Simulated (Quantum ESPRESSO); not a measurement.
# TePb (Fm-3m): phonons against volume, part 3 of 8

Which modes of TePb drive its thermal expansion?

Quantum ESPRESSO 7.5; DFT LDA, scalar-relativistic, plane waves, GBRV ultrasoft pseudopotentials.

So far. Step 2 (A first coarse run): The start is under -1.8 GPa at this level and looks like an insulator or semiconductor on this mesh. Step 3 (Finding the static equilibrium): After the last step pw.x solved the final cell once more on a basis chosen for it, which moves the energy without moving the atoms.

### 4. Ground state at this cell

A tight ground state at this cell gives the energy and pressure of this member.

The input, scf.in:

```
&control
   calculation = 'scf'
   prefix = 'x'
   outdir = './tmp'
   pseudo_dir = './pseudo'
   tprnfor = .true.
   tstress = .true.
/
&system
   ibrav = 0
   nat = 2
   ntyp = 2
   ecutwfc = 40.0
   ecutrho = 240.0
   occupations = 'fixed'
   nbnd = 12
/
&electrons
   conv_thr = 1.0d-12
   mixing_beta = 0.7
   electron_maxstep = 100
/
ATOMIC_SPECIES
 Te    127.6000  Te.upf
 Pb    207.2000  Pb.upf
CELL_PARAMETERS angstrom
     0.000000000    3.186782073    3.186782073
     3.186782073    0.000000000    3.186782073
     3.186782073    3.186782073    0.000000000
ATOMIC_POSITIONS crystal
 Te     0.500000000   0.500000000   0.500000000
 Pb     0.000000000   0.000000000   0.000000000
K_POINTS automatic
 8 8 8 0 0 0
```

On the command line:

```
$ OMP_NUM_THREADS=1 mpirun -n 4 pw.x -nk 4 -in scf.in > scf.out
```

Log:

```text
[banner, memory and clock lines left out]
Program PWSCF v.7.5

     Message from routine setup:
     using ibrav=0 with symmetry is DISCOURAGED, use correct ibrav instead

     G-vector sticks info

     bravais-lattice index     =            0
     lattice parameter (alat)  =       8.5166  a.u.
     unit-cell volume          =     436.8011 (a.u.)^3
     number of atoms/cell      =            2
     number of atomic types    =            2
     number of electrons       =        20.00
     number of Kohn-Sham states=           12
     kinetic-energy cutoff     =      40.0000  Ry
     charge density cutoff     =     240.0000  Ry
     scf convergence threshold =      1.0E-12
     mixing beta               =       0.7000
     number of iterations used =            8  plain     mixing
     Exchange-correlation= SLA  PZ   NOGX NOGC
                           (   1   1   0   0   0   0   0)

     celldm(1)=   8.516600  celldm(2)=   0.000000  celldm(3)=   0.000000
     celldm(4)=   0.000000  celldm(5)=   0.000000  celldm(6)=   0.000000

     crystal axes: (cart. coord. in units of alat)
               a(1) = (   0.000000   0.707107   0.707107 )
               a(2) = (   0.707107   0.000000   0.707107 )
               a(3) = (   0.707107   0.707107   0.000000 )

     reciprocal axes: (cart. coord. in units 2 pi/alat)
               b(1) = ( -0.707107  0.707107  0.707107 )
               b(2) = (  0.707107 -0.707107  0.707107 )
               b(3) = (  0.707107  0.707107 -0.707107 )

     PseudoPot. # 1 for Te read from file:
     ./pseudo/Te.upf
     Pseudo is Ultrasoft + core correction, Zval =  6.0
     Using radial grid of  891 points,  5 beta functions with:
                l(1) =   0
                l(2) =   0
                l(3) =   1
                l(4) =   1
                l(5) =   2
     Q(r) pseudized with  6 coefficients,  rinner =    1.800   1.800   1.800
                                                       1.800   1.800

     PseudoPot. # 2 for Pb read from file:
     ./pseudo/Pb.upf
     Pseudo is Ultrasoft + core correction, Zval = 14.0
     Using radial grid of  899 points,  6 beta functions with:
                l(1) =   0
                l(2) =   0
                l(3) =   1
                l(4) =   1
                l(5) =   2
                l(6) =   2
     Q(r) pseudized with  6 coefficients,  rinner =    1.000   1.000   1.000
                                                       1.000   1.000

     atomic species   valence    mass     pseudopotential
     Te                6.00   127.60000     Te( 1.00)
     Pb               14.00   207.20000     Pb( 1.00)

     48 Sym. Ops., with inversion, found

   Cartesian axes

     site n.     atom                  positions (alat units)
         1        Te     tau(   1) = (   0.7071068   0.7071068   0.7071068  )
         2        Pb     tau(   2) = (   0.0000000   0.0000000   0.0000000  )

     number of k points=    29
                       cart. coord. in units 2pi/alat
        k(    1) = (   0.0000000   0.0000000   0.0000000), wk =   0.0039062
        k(    2) = (   0.0883883   0.0883883  -0.0883883), wk =   0.0312500
        k(    3) = (   0.1767767   0.1767767  -0.1767767), wk =   0.0312500
        k(    4) = (   0.2651650   0.2651650  -0.2651650), wk =   0.0312500
        k(    5) = (  -0.3535534  -0.3535534   0.3535534), wk =   0.0156250
        k(    6) = (   0.1767767   0.0000000   0.0000000), wk =   0.0234375
        k(    7) = (   0.2651650   0.0883883  -0.0883883), wk =   0.0937500
        k(    8) = (   0.3535534   0.1767767  -0.1767767), wk =   0.0937500
        k(    9) = (  -0.2651650  -0.4419417   0.4419417), wk =   0.0937500
        k(   10) = (  -0.1767767  -0.3535534   0.3535534), wk =   0.0937500
        k(   11) = (  -0.0883883  -0.2651650   0.2651650), wk =   0.0937500
        k(   12) = (   0.0000000  -0.1767767   0.1767767), wk =   0.0468750
        k(   13) = (   0.3535534   0.0000000   0.0000000), wk =   0.0234375
        k(   14) = (   0.4419417   0.0883883  -0.0883883), wk =   0.0937500
        k(   15) = (  -0.1767767  -0.5303301   0.5303301), wk =   0.0937500
        k(   16) = (  -0.0883883  -0.4419417   0.4419417), wk =   0.0937500
[...]
k(   22) = (   0.3535534   0.1767767   0.0000000), wk =   0.0937500
        k(   23) = (  -0.2651650  -0.4419417   0.6187184), wk =   0.1875000
        k(   24) = (  -0.1767767  -0.3535534   0.5303301), wk =   0.0937500
        k(   25) = (  -0.1767767  -0.5303301   0.7071068), wk =   0.0937500
        k(   26) = (  -0.0883883  -0.4419417   0.6187184), wk =   0.1875000
        k(   27) = (   0.0000000  -0.3535534   0.5303301), wk =   0.0937500
        k(   28) = (  -0.7071068   0.1767767  -0.0000000), wk =   0.0468750
        k(   29) = (  -0.7071068   0.3535534   0.0000000), wk =   0.0234375

     Dense  grid:    27317 G-vectors     FFT dimensions: (  45,  45,  45)

     Smooth grid:    15009 G-vectors     FFT dimensions: (  36,  36,  36)

     Check: negative core charge=   -0.000002

     Initial potential from superposition of free atoms

     starting charge      19.9980, renormalised to      20.0000

     negative rho (up, down):  1.619E-02 0.000E+00
     Starting wfcs are   13 randomized atomic wfcs

     per-process dynamical memory:    26.3 Mb

     Self-consistent Calculation

     iteration #  1     ecut=    40.00 Ry     beta= 0.70
     Davidson diagonalization with overlap
     ethr =  1.00E-02,  avg # of iterations =  2.3

     Threshold (ethr) on eigenvalues was too large:
     Diagonalizing with lowered threshold

     Davidson diagonalization with overlap
     ethr =  1.40E-04,  avg # of iterations =  2.8

     negative rho (up, down):  1.559E-02 0.000E+00

     total energy              =    -190.61367299 Ry
     estimated scf accuracy    <       0.02723547 Ry

     iteration #  2     ecut=    40.00 Ry     beta= 0.70
     Davidson diagonalization with overlap
     ethr =  1.36E-04,  avg # of iterations =  2.8

     negative rho (up, down):  1.590E-02 0.000E+00

     total energy              =    -190.62121897 Ry
     estimated scf accuracy    <       0.01209394 Ry

     iteration #  3     ecut=    40.00 Ry     beta= 0.70
     Davidson diagonalization with overlap
     ethr =  6.05E-05,  avg # of iterations =  2.1

     negative rho (up, down):  1.590E-02 0.000E+00

     total energy              =    -190.62385546 Ry
     estimated scf accuracy    <       0.00010653 Ry

     iteration #  4     ecut=    40.00 Ry     beta= 0.70
     Davidson diagonalization with overlap
     ethr =  5.33E-07,  avg # of iterations =  8.1

     negative rho (up, down):  1.597E-02 0.000E+00
[...]
total energy              =    -190.62395527 Ry
     estimated scf accuracy    <          6.9E-10 Ry

     iteration #  8     ecut=    40.00 Ry     beta= 0.70
     Davidson diagonalization with overlap
     c_bands:  1 eigenvalues not converged
     c_bands:  2 eigenvalues not converged
     c_bands:  1 eigenvalues not converged
     c_bands:  1 eigenvalues not converged
     ethr =  3.46E-12,  avg # of iterations = 32.7

     negative rho (up, down):  1.605E-02 0.000E+00

     total energy              =    -190.62395543 Ry
     estimated scf accuracy    <          4.9E-09 Ry

     iteration #  9     ecut=    40.00 Ry     beta= 0.70
     Davidson diagonalization with overlap
     ethr =  3.46E-12,  avg # of iterations =  6.9

     negative rho (up, down):  1.605E-02 0.000E+00

     total energy              =    -190.62395543 Ry
     estimated scf accuracy    <          1.1E-09 Ry

     iteration # 10     ecut=    40.00 Ry     beta= 0.70
     Davidson diagonalization with overlap
     ethr =  3.46E-12,  avg # of iterations =  7.8

     negative rho (up, down):  1.605E-02 0.000E+00

     total energy              =    -190.62395543 Ry
     estimated scf accuracy    <          4.4E-09 Ry

     iteration # 11     ecut=    40.00 Ry     beta= 0.70
     Davidson diagonalization with overlap
     ethr =  3.46E-12,  avg # of iterations =  4.1

     negative rho (up, down):  1.605E-02 0.000E+00

     total energy              =    -190.62395543 Ry
     estimated scf accuracy    <          2.7E-10 Ry

     iteration # 12     ecut=    40.00 Ry     beta= 0.70
     Davidson diagonalization with overlap
     ethr =  1.36E-12,  avg # of iterations =  4.4

     negative rho (up, down):  1.605E-02 0.000E+00

     total energy              =    -190.62395543 Ry
     estimated scf accuracy    <          5.5E-12 Ry

     iteration # 13     ecut=    40.00 Ry     beta= 0.70
     Davidson diagonalization with overlap
     ethr =  1.00E-13,  avg # of iterations =  4.3

     negative rho (up, down):  1.605E-02 0.000E+00

     End of self-consistent calculation

          k = 0.0000 0.0000 0.0000 (  1837 PWs)   bands (ev):

    -8.9530  -8.9530  -8.9362  -8.9362  -8.9362  -4.6888   2.0968   6.2547
     6.2547   6.2547  11.8708  11.8708

          k = 0.0884 0.0884-0.0884 (  1868 PWs)   bands (ev):

    -8.9550  -8.9550  -8.9358  -8.9336  -8.9336  -4.5474   1.6146   6.2961
     6.2961   6.5266  11.0241  11.2051

          k = 0.1768 0.1768-0.1768 (  1880 PWs)   bands (ev):

    -8.9607  -8.9607  -8.9348  -8.9262  -8.9262  -4.1390   0.5517   6.4273
     6.4273   7.0106   9.7791  10.0897

          k = 0.2652 0.2652-0.2652 (  1868 PWs)   bands (ev):

    -8.9670  -8.9670  -8.9340  -8.9183  -8.9183  -3.5452  -0.5651   6.6313
     6.6313   7.4390   8.7927   9.1841

          k =-0.3536-0.3536 0.3536 (  1892 PWs)   bands (ev):

    -8.9697  -8.9697  -8.9337  -8.9150  -8.9150  -3.1497  -1.1530   6.7572
     6.7572   7.7459   8.2760   8.8109

          k = 0.1768 0.0000 0.0000 (  1864 PWs)   bands (ev):

    -8.9604  -8.9510  -8.9381  -8.9318  -8.9318  -4.5000   1.5490   5.9755
     5.9755   7.1340   9.8827  11.8805

          k = 0.2652 0.0884-0.0884 (  1874 PWs)   bands (ev):

    -8.9690  -8.9525  -8.9380  -8.9268  -8.9251  -4.1806   0.8303   5.8196
     5.9027   7.2676   9.2464  11.2617

          k = 0.3536 0.1768-0.1768 (  1872 PWs)   bands (ev):

    -8.9762  -8.9587  -8.9351  -8.9218  -8.9171  -3.6439  -0.1812   5.8909
     5.9992   6.6859   9.4611  10.4237

          k =-0.2652-0.4419 0.4419 (  1863 PWs)   bands (ev):

    -8.9780  -8.9649  -8.9322  -8.9182  -8.9139  -3.1225  -0.9769   5.6912
     6.1962   6.7045   9.3299   9.6290

          k =-0.1768-0.3536 0.3536 (  1868 PWs)   bands (ev):

    -8.9731  -8.9673  -8.9317  -8.9177  -8.9172  -3.2588  -0.8027   5.3395
     6.6361   7.2137   8.8697   9.0972

          k =-0.0884-0.2652 0.2652 (  1876 PWs)   bands (ev):

    -8.9652  -8.9642  -8.9335  -8.9246  -8.9211  -3.8394   0.1017   5.3134
     6.8689   7.5621   8.8650   9.1883

          k = 0.0000-0.1768 0.1768 (  1867 PWs)   bands (ev):

    -8.9603  -8.9565  -8.9355  -8.9312  -8.9276  -4.3163   1.0372   5.6714
     6.6656   7.1365   9.8063  10.0422

          k = 0.3536 0.0000 0.0000 (  1876 PWs)   bands (ev):

    -8.9846  -8.9462  -8.9425  -8.9208  -8.9208  -3.9609   0.7412   5.3910
     5.3910   6.1759  10.3114  12.2788

          k = 0.4419 0.0884-0.0884 (  1872 PWs)   bands (ev):

    -8.9973  -8.9474  -8.9422  -8.9160  -8.9140  -3.5276   0.1905   5.0088
     5.2455   5.4007  11.2407  11.5630

          k =-0.1768-0.5303 0.5303 (  1862 PWs)   bands (ev):

    -8.9997  -8.9536  -8.9367  -8.9159  -8.9107  -3.0357  -0.5242   4.2942
     5.4153   5.6844  10.8710  11.1314

          k =-0.0884-0.4419 0.4419 (  1859 PWs)   bands (ev):

    -8.9912  -8.9603  -8.9287  -8.9205  -8.9135  -2.9155  -0.7985   4.0473
     5.8837   6.2458  10.1539  10.2031

          k = 0.0000-0.3536 0.3536 (  1863 PWs)   bands (ev):

[...]
k = 0.5303-0.0000 0.0000 (  1868 PWs)   bands (ev):

[...]
k =-0.0884-0.6187 0.6187 (  1857 PWs)   bands (ev):

[...]
k = 0.0000-0.5303 0.5303 (  1850 PWs)   bands (ev):

[...]
k =-0.7071 0.0000 0.0000 (  1868 PWs)   bands (ev):

[...]
k = 0.3536 0.1768 0.0000 (  1878 PWs)   bands (ev):

    -8.9795  -8.9538  -8.9378  -8.9211  -8.9199  -3.7956   0.2674   5.0528
     6.1312   6.5790   9.8562  10.4053

          k =-0.2652-0.4419 0.6187 (  1865 PWs)   bands (ev):

    -8.9866  -8.9587  -8.9332  -8.9196  -8.9145  -3.2605  -0.4616   4.6892
     5.4108   6.9441   9.3216  10.8081

          k =-0.1768-0.3536 0.5303 (  1868 PWs)   bands (ev):

    -8.9890  -8.9614  -8.9290  -8.9218  -8.9117  -2.9324  -0.8752   4.7301
     4.9507   7.2211   8.9029  11.2706

          k =-0.1768-0.5303 0.7071 (  1863 PWs)   bands (ev):

    -9.0080  -8.9483  -8.9411  -8.9135  -8.9094  -3.1215  -0.1356   4.1158
     4.5402   5.9065  10.9705  11.6134

          k =-0.0884-0.4419 0.6187 (  1859 PWs)   bands (ev):

    -9.0073  -8.9533  -8.9344  -8.9187  -8.9069  -2.7928  -0.5289   3.6680
     4.3296   6.6367   9.9484  12.1828

          k = 0.0000-0.3536 0.5303 (  1863 PWs)   bands (ev):

    -8.9979  -8.9579  -8.9268  -8.9252  -8.9097  -2.8623  -0.6442   3.8547
     4.6515   7.2247   9.1393  11.8902

          k =-0.7071 0.1768-0.0000 (  1858 PWs)   bands (ev):

    -9.0220  -8.9456  -8.9425  -8.9112  -8.9044  -2.7808  -0.1544   3.1084
     4.3495   5.7188  11.4227  11.4663

          k =-0.7071 0.3536 0.0000 (  1856 PWs)   bands (ev):

    -9.0092  -8.9542  -8.9272  -8.9272  -8.9044  -2.6867  -0.5096   3.6579
     3.6579   7.3336   9.2814  12.9028

     highest occupied, lowest unoccupied level (ev):     7.7459    8.2760

!    total energy              =    -190.62395543 Ry
     estimated scf accuracy    <          7.3E-14 Ry

     The total energy is the sum of the following terms:
     one-electron contribution =     -43.98456896 Ry
     hartree contribution      =      34.43693933 Ry
     xc contribution           =     -77.56146055 Ry
     ewald contribution        =    -103.51486526 Ry

     convergence has been achieved in  13 iterations

     negative rho (up, down):  1.605E-02 0.000E+00

     Forces acting on atoms (cartesian axes, Ry/au):

     atom    1 type  1   force =    -0.00000000   -0.00000000    0.00000000
     atom    2 type  2   force =     0.00000000    0.00000000   -0.00000000

     Total force =     0.000000     Total SCF correction =     0.000000

     Computing stress (Cartesian axis) and pressure

     negative rho (up, down):  1.605E-02 0.000E+00
          total   stress  (Ry/bohr**3)                   (kbar)     P=        0.11
   0.00000071   0.00000000   0.00000000            0.11        0.00        0.00
   0.00000000   0.00000071   0.00000000            0.00        0.11        0.00
   0.00000000   0.00000000   0.00000071            0.00        0.00        0.11

     XML data file, charge density, pseudopotentials, collected wavefunctions
```

The job ended after 10 s (4 MPI ranks of Arm Neoverse V1, shared host; 40 s of CPU time).

This step gave:

```
pressure : 0.01100 GPa
```

On a basis chosen for the relaxed cell the pressure is 0.011 GPa, small enough for phonons.

(Continued in part 4 of 8.)

[Logs are printed without paths, hosts, clocks, repeated set-up lines and the standing remarks that a program may print on its own settings, such as how far it seeks lower states.]

[Hosts, paths, dates, database ids (printed as entryN), source tags and the programs' standing remarks are cut or masked in the printed files.]

[A step with changed settings may run another functional than the one named; its input shows which.]

[Pressures of single members of a volume series are the stress at the run's cutoff; with an incomplete basis they can lie off −dE/dV of the same runs, and they are not shown converged.]
